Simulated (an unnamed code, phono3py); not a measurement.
# CaF2 (Fluorite, Fm-3m): solver, mesh and scattering choices in phono3py, part 5 of 5

Aim: with force constants in hand, see how mesh, solver, isotopes and boundaries change the conductivity of CaF2 (Fluorite).

Experimental results on record:
- thermal conductivity 9.76 W/m/K near room temperature (given in “Predicting the lattice thermal conductivity of solids by solving the Boltzmann transport equation: AFLOW - AAPL an automated, accurate and efficient framework”, 2017, arXiv:1611.05481)

The unnamed code and phono3py 4.10.0; DFT r2SCAN, scalar-relativistic, plane waves, PAW; PAW set soft_1 (the session's first sound run).

So far, κ at 300 K (W/m/K): step 3 (relaxation-time solution) 11.6; step 15 (solver RTA with coherences (SMM19)) 12.1; step 16 (delta function Gaussian, sigma 0.05 THz) 11.7; step 17 (delta function Gaussian, sigma 1 THz) 10.9; step 19 (without dipole term) 11.7.

### Step 20. A changed mass, third order supercell 3×3×3, supercell 6×6×6

Level of this step: DFT r2SCAN, scalar-relativistic, plane waves, PAW; PAW set soft_1; phono3py on the unnamed code's force constants (phono3py).

Changing one mass at fixed force constants separates the effect of mass from that of bonding.

Contents of phono3py.yaml:

```yaml
phono3py:
  version: "4.10.0"
  frequency_unit_conversion_factor: 15.633302
  symmetry_tolerance: 1.00000e-05

physical_unit:
  atomic_mass: "AMU"
  length: "angstrom"

space_group:
  type: "Fm-3m"
  number: 225
  Hall_symbol: "-F 4 2 3"

primitive_matrix:
- [  1.000000000000000,  0.000000000000000,  0.000000000000000 ]
- [  0.000000000000000,  1.000000000000000,  0.000000000000000 ]
- [  0.000000000000000,  0.000000000000000,  1.000000000000000 ]

supercell_matrix:
- [   3,   0,   0 ]
- [   0,   3,   0 ]
- [   0,   0,   3 ]

# [primitive_cell block left out]
unit_cell:
  lattice:
  - [     0.000000000000000,     2.720237807300000,     2.720237807300000 ] # a
  - [     2.720237807300000,     0.000000000000000,     2.720237807300000 ] # b
  - [     2.720237807300000,     2.720237807300000,     0.000000000000000 ] # c
  points:
  - symbol: Ca # 1
    coordinates: [  0.000000000000000,  0.000000000000000,  0.000000000000000 ]
    mass: 40.078000
    reduced_to: 1
  - symbol: F # 2
    coordinates: [  0.250000000000000,  0.250000000000000,  0.250000000000000 ]
    mass: 18.998403
    reduced_to: 2
  - symbol: F # 3
    coordinates: [  0.750000000000000,  0.750000000000000,  0.750000000000000 ]
    mass: 18.998403
    reduced_to: 3

# [supercell block left out]
phonon_supercell_matrix:
- [   6,   0,   0 ]
- [   0,   6,   0 ]
- [   0,   0,   6 ]

# [phonon_primitive_cell block left out]
# [phonon_supercell block left out]
nac:
  born_effective_charge:
  - # 1 (Ca)
    - [  2.344239442536010,  0.000000000000000,  0.000000000000000 ]
    - [  0.000000000000000,  2.344239442536010,  0.000000000000000 ]
    - [  0.000000000000000,  0.000000000000000,  2.344239442536010 ]
  - # 2 (F)
    - [ -1.172119721268005,  0.000000000000000,  0.000000000000000 ]
    - [  0.000000000000000, -1.172119721268005,  0.000000000000000 ]
    - [  0.000000000000000,  0.000000000000000, -1.172119721268005 ]
  - # 3 (F)
    - [ -1.172119721268005,  0.000000000000000,  0.000000000000000 ]
    - [  0.000000000000000, -1.172119721268005,  0.000000000000000 ]
    - [  0.000000000000000,  0.000000000000000, -1.172119721268005 ]
  dielectric_constant:
    - [  2.190861167257625,  0.000000000000000,  0.000000000000000 ]
    - [  0.000000000000000,  2.190861167257625,  0.000000000000000 ]
    - [  0.000000000000000,  0.000000000000000,  2.190861167257626 ]
  unit_conversion_factor: 14.399645
```

The run is started by

```bash
$ phono3py phono3py.yaml --mesh 19 19 19 --br --mass 50.098 18.998 18.998 --ts 100 300 600
```

The log of the run:

```text
[banner, memory and clock lines left out]
Rust backend (phonors) using rayon (8 threads).
Running in phono3py.load mode.
Spglib version 2.8.0
----------------------------- General settings -----------------------------
Run mode: conductivity-RTA
HDF5 data compression filter: gzip
Crystal structure was read from "phono3py.yaml".
Supercell (dim): [3 3 3]
Phonon supercell (dim-fc2): [6 6 6]
Primitive matrix:
  [1. 0. 0.]
  [0. 1. 0.]
  [0. 0. 1.]
Spacegroup: Fm-3m (225)
Use -v option to watch primitive cell, unit cell, and supercell structures.
NAC parameters were read from "phono3py.yaml".
fc3 was read from "fc3.hdf5".
fc2 was read from "fc2.hdf5".
----------------------------- Force constants ------------------------------
Max drift of fc3: -0.00000600 (xyz) -0.00000600 (xyz) -0.00000600 (xyz)
Max drift of fc2: -0.00002600 (zz) -0.00002600 (zz)
--------------------------- Calculation settings ---------------------------
Non-analytical term correction (NAC): True
NAC unit conversion factor:  14.39964
BZ integration: Tetrahedron-method
Temperature:  100.0  300.0  600.0
Cutoff frequency: 0.01
Mesh sampling: [ 19 19 19 ]
Generating grid system ... [ 19 19 19 ]
fc3-r2q-transformation over three atoms: True
--------------------------- Phonon calculations ----------------------------
  PRB 50, 13035(R) (1994), PRB 55, 10355 (1997)
  G-cutoff distance: 1.21, Number of G-points: 307, Lambda: 0.19
Running harmonic phonon calculations...
-------------------- Lattice thermal conductivity (RTA) --------------------
Running heat capacity calculations...
Running velocity calculations...
======================= Grid point 0 (1/220) =======================
q-point: ( 0.00  0.00  0.00)
Boundary mean free path (millimeter): 1000.000
Number of triplets: 220
Frequency     group velocity (x, y, z)     |gv|
  -0.010   (   0.000    0.000    0.000)    0.000
  -0.010   (   0.000    0.000    0.000)    0.000
  -0.010   (   0.000    0.000    0.000)    0.000
   7.480   (   0.000    0.000    0.000)    0.000
   7.480   (   0.000    0.000    0.000)    0.000
   7.480   (   0.000    0.000    0.000)    0.000
   9.834   (   0.000    0.000    0.000)    0.000
   9.834   (   0.000    0.000    0.000)    0.000
   9.834   (   0.000    0.000    0.000)    0.000
======================= Grid point 1 (2/220) =======================
q-point: ( 0.05  0.00  0.00)
Boundary mean free path (millimeter): 1000.000
Number of triplets: 670
Frequency     group velocity (x, y, z)     |gv|
   0.636   ( -21.732   21.732   21.732)   37.641
   0.636   ( -21.732   21.732   21.732)   37.641
   1.026   ( -35.256   35.256   35.256)   61.065
   7.488   (  -0.524    0.524    0.524)    0.908
   7.488   (  -0.524    0.524    0.524)    0.908
   9.815   (   1.312   -1.312   -1.312)    2.273
   9.815   (   1.312   -1.312   -1.312)    2.273
[...]
[217 grid points left out]
======================= Grid point 1647 (220/220) =======================
q-point: (-0.26  0.47  0.21)
Boundary mean free path (millimeter): 1000.000
Number of triplets: 1810
Frequency     group velocity (x, y, z)     |gv|
[...]
5.137   (  -8.945   -6.306    0.000)   10.944
   5.374   (   7.320    0.653   -0.000)    7.349
   6.917   (  -4.474   28.130   -0.000)   28.484
   7.170   (   1.046  -28.210    0.000)   28.229
   8.128   (   0.757   37.375   -0.000)   37.383
   8.495   (  -2.587  -34.968    0.000)   35.064
  10.605   (   2.121    2.638   -0.000)    3.385
  11.372   (   1.030   -2.172    0.000)    2.403
=================== End of collection of collisions ===================
----------- Thermal conductivity (W/m-k) with tetrahedron method -----------
#  T(K)        xx         yy         zz         yz         xz         xy
  100.0      40.251     40.251     40.251     -0.000     -0.000      0.000
  300.0      10.478     10.478     10.478     -0.000     -0.000      0.000
  600.0       5.174      5.174      5.174     -0.000     -0.000      0.000

Thermal conductivity related properties were written into
"kappa-m191919.hdf5".
Summary of calculation was written in "phono3py.yaml".
```

The job ended after 1.8 min (8 threads of Arm Neoverse V2, shared host; peak memory 0.17 GiB).

This step gave:

```
κ at 300 K            : 10.48 W/m/K
κ xx, yy, zz at 300 K : 10.48, 10.48, 10.48 W/m/K
```

W/m/K. Kappa, by row:

| T (K) | xx | yy | zz | yz | xz | xy |
| --- | --- | --- | --- | --- | --- | --- |
| 100 | 40.25 | 40.25 | 40.25 | 0 | 0 | 0 |
| 300 | 10.48 | 10.48 | 10.48 | 0 | 0 | 0 |
| 600 | 5.174 | 5.174 | 5.174 | 0 | 0 | 0 |

Without isotope scattering in either run, κ at 300 K goes from 11.7 to 10.5 W/(m K).

### Step 21. Mass disorder, third order supercell 3×3×3, supercell 6×6×6

A typed mass variance takes the place of the natural one on the sites of one element, as a model of more or less disorder.

phono3py.yaml is that of step 20.

The run is started by

```bash
$ phono3py phono3py.yaml --mesh 19 19 19 --br --isotope --mv 0.0002976 0.003 0.003 --ts 100 150 200 300 400 500 600 800
```

The log of the run:

```text
[banner, memory and clock lines left out]
Rust backend (phonors) using rayon (8 threads).
Running in phono3py.load mode.
Spglib version 2.8.0
----------------------------- General settings -----------------------------
Run mode: conductivity-RTA
HDF5 data compression filter: gzip
Crystal structure was read from "phono3py.yaml".
Supercell (dim): [3 3 3]
Phonon supercell (dim-fc2): [6 6 6]
Primitive matrix:
  [1. 0. 0.]
  [0. 1. 0.]
  [0. 0. 1.]
Spacegroup: Fm-3m (225)
Use -v option to watch primitive cell, unit cell, and supercell structures.
NAC parameters were read from "phono3py.yaml".
fc3 was read from "fc3.hdf5".
fc2 was read from "fc2.hdf5".
----------------------------- Force constants ------------------------------
Max drift of fc3: -0.00000600 (xyz) -0.00000600 (xyz) -0.00000600 (xyz)
Max drift of fc2: -0.00002600 (zz) -0.00002600 (zz)
--------------------------- Calculation settings ---------------------------
Non-analytical term correction (NAC): True
NAC unit conversion factor:  14.39964
BZ integration: Tetrahedron-method
Temperature:  100.0  150.0  200.0  300.0  400.0 ... 800.0
Cutoff frequency: 0.01
Mesh sampling: [ 19 19 19 ]
Generating grid system ... [ 19 19 19 ]
fc3-r2q-transformation over three atoms: True
--------------------------- Phonon calculations ----------------------------
  PRB 50, 13035(R) (1994), PRB 55, 10355 (1997)
  G-cutoff distance: 1.21, Number of G-points: 307, Lambda: 0.19
Running harmonic phonon calculations...
-------------------- Lattice thermal conductivity (RTA) --------------------
Running heat capacity calculations...
Running velocity calculations...
Running isotope scattering calculations with tetrahedron method...
======================= Grid point 0 (1/220) =======================
q-point: ( 0.00  0.00  0.00)
Boundary mean free path (millimeter): 1000.000
Mass variance parameters: 2.98e-04 3.00e-03 3.00e-03
Number of triplets: 220
Frequency     group velocity (x, y, z)     |gv|
  -0.010   (   0.000    0.000    0.000)    0.000
  -0.010   (   0.000    0.000    0.000)    0.000
  -0.010   (   0.000    0.000    0.000)    0.000
   7.873   (   0.000    0.000    0.000)    0.000
   7.873   (   0.000    0.000    0.000)    0.000
   7.873   (   0.000    0.000    0.000)    0.000
   9.834   (   0.000    0.000    0.000)    0.000
   9.834   (   0.000    0.000    0.000)    0.000
   9.834   (   0.000    0.000    0.000)    0.000
======================= Grid point 1 (2/220) =======================
q-point: ( 0.05  0.00  0.00)
Boundary mean free path (millimeter): 1000.000
Mass variance parameters: 2.98e-04 3.00e-03 3.00e-03
Number of triplets: 670
Frequency     group velocity (x, y, z)     |gv|
   0.675   ( -23.115   23.115   23.115)   40.037
   0.675   ( -23.115   23.115   23.115)   40.037
   1.090   ( -37.459   37.459   37.459)   64.881
   7.877   (  -0.266    0.266    0.266)    0.461
   7.877   (  -0.266    0.266    0.266)    0.461
   9.816   (   1.259   -1.259   -1.259)    2.181
   9.816   (   1.259   -1.259   -1.259)    2.181
[...]
[217 grid points left out]
======================= Grid point 1647 (220/220) =======================
q-point: (-0.26  0.47  0.21)
Boundary mean free path (millimeter): 1000.000
Mass variance parameters: 2.98e-04 3.00e-03 3.00e-03
Number of triplets: 1810
Frequency     group velocity (x, y, z)     |gv|
[...]
5.137   (  -8.952   -6.265    0.000)   10.927
   5.987   (   9.090    0.703   -0.000)    9.117
   7.687   (  -6.575   29.410   -0.000)   30.136
   7.883   (   1.026  -11.091    0.000)   11.138
   8.262   (   1.518   16.963   -0.000)   17.031
   8.552   (  -1.793  -33.168    0.000)   33.217
  10.634   (   2.132    2.598   -0.000)    3.361
  11.374   (   0.540   -2.044    0.000)    2.114
=================== End of collection of collisions ===================
----------- Thermal conductivity (W/m-k) with tetrahedron method -----------
#  T(K)        xx         yy         zz         yz         xz         xy
  100.0      38.046     38.046     38.046     -0.000     -0.000      0.000
  150.0      21.795     21.795     21.795     -0.000     -0.000      0.000
  200.0      15.860     15.860     15.860     -0.000     -0.000      0.000
  300.0      10.576     10.576     10.576     -0.000     -0.000      0.000
  400.0       8.018      8.018      8.018     -0.000     -0.000      0.000
  500.0       6.477      6.477      6.477     -0.000     -0.000      0.000
  600.0       5.439      5.439      5.439     -0.000     -0.000      0.000
  800.0       4.125      4.125      4.125     -0.000     -0.000      0.000

Thermal conductivity related properties were written into
"kappa-m191919.hdf5".
Summary of calculation was written in "phono3py.yaml".
```

Run time: 1.9 min. Hardware: 8 threads; peak memory 0.17 GiB.

This step gave:

```yaml
kappa_at_300_k: 10.58 W/m/K
kappa_xx_yy_zz_at_300_k: 10.58, 10.58, 10.58 W/m/K
```

W/m/K. Kappa, by row:

| T (K) | xx | yy | zz | yz | xz | xy |
| --- | --- | --- | --- | --- | --- | --- |
| 100 | 38.05 | 38.05 | 38.05 | 0 | 0 | 0 |
| 150 | 21.8 | 21.8 | 21.8 | 0 | 0 | 0 |
| 200 | 15.86 | 15.86 | 15.86 | 0 | 0 | 0 |
| 300 | 10.58 | 10.58 | 10.58 | 0 | 0 | 0 |
| 400 | 8.018 | 8.018 | 8.018 | 0 | 0 | 0 |
| 500 | 6.477 | 6.477 | 6.477 | 0 | 0 | 0 |
| 600 | 5.439 | 5.439 | 5.439 | 0 | 0 | 0 |
| 800 | 4.125 | 4.125 | 4.125 | 0 | 0 | 0 |

κ at 300 K goes from 11.6 in the base run to 10.6 W/(m K).

### Step 22. An input with a fault, third order supercell 3×3×3, supercell 6×6×6

This input was changed on purpose, to see how the program answers.

phono3py.yaml is that of step 21.

The run is started by

```bash
$ phono3py phono3py.yaml --br --ts 300
```

The log of the run:

```text
Rust backend (phonors) using rayon (8 threads).
Running in phono3py.load mode.
Spglib version 2.8.0
----------------------------- General settings -----------------------------
Run mode: conductivity-RTA
HDF5 data compression filter: gzip
Crystal structure was read from "phono3py.yaml".
Supercell (dim): [3 3 3]
Phonon supercell (dim-fc2): [6 6 6]
Primitive matrix:
  [1. 0. 0.]
  [0. 1. 0.]
  [0. 0. 1.]
Spacegroup: Fm-3m (225)
Use -v option to watch primitive cell, unit cell, and supercell structures.

Mesh numbers have to be specified.

  ___ _ __ _ __ ___  _ __
 / _ \ '__| '__/ _ \| '__|
|  __/ |  | | | (_) | |
 \___|_|  |_|  \___/|_|
```

Wall time 4.3 s (8 threads); peak memory 0.17 GiB.

The run ended with an error.

The fault put into the input: no mesh.

### Step 23. Results

* κ at 300 K, RTA, natural isotopes, mesh 19×19×19: 11.6 W/m/K
* κ at 300 K, RTA, pure, mesh 19×19×19: 11.7 W/m/K
* κ at 300 K, LBTE, mesh 15×15×15: 11.7 W/m/K
* κ at 300 K, with coherences, mesh 19×19×19: 12.1 W/m/K
* κ at 300 K, no dipole term, mesh 19×19×19: 11.7 W/m/K

On these constants κ of CaF2 (Fluorite) at 300 K is 11.6 W/(m K) in the base run, by relaxation time; smearing and coherences move that between 10.9 and 12.1. The full solution gives 11.7 W/(m K) (phono3py, mesh 15×15×15). On the same constants and mesh the unnamed code's figure, which includes its coherence part, and phono3py's, which doesn't, differ by up to 12 %; with phono3py's own coherence part added, which is defined differently, the largest difference is 0.48 %. The last step of the mesh series (19 to 23) moves κ at 300 K by +1.5 %, while the coarsest mesh gives 76 % of the densest value. Normal processes make 50 % of the three-phonon scattering at 300 K, weighting modes by their heat capacity. A boundary length of 1 µm leaves 96 % of κ at 300 K. A boundary length of 10 µm leaves 100 % of κ at 300 K. Scaling the mass of Ca by 1.25 at fixed force constants, a model exercise, multiplies the isotope-free κ by 0.899. A mass variance of 0.003 on the F sites, typed in place of the natural one, gives 92 % of the base value. A measured thermal conductivity near room temperature is 9.76 W/m/K (arXiv:1611.05481); the calculated 11.7 W/m/K differs by +20 %. Four-phonon, defect and boundary scattering, which are left out, would lower the calculated value; thermal expansion is left out too. The PAW files were made for PBE and are used here under another functional, for which the program regenerates the frozen cores.

[Logs are printed without paths, hosts, clocks, repeated set-up lines and the standing remarks that a program may print on its own settings, such as how far it seeks lower states.]

[Hosts, paths, dates, database ids (printed as entryN), source tags and the programs' standing remarks are cut or masked in the printed files.]

[A step with changed settings may run another functional than the one named; its input shows which.]
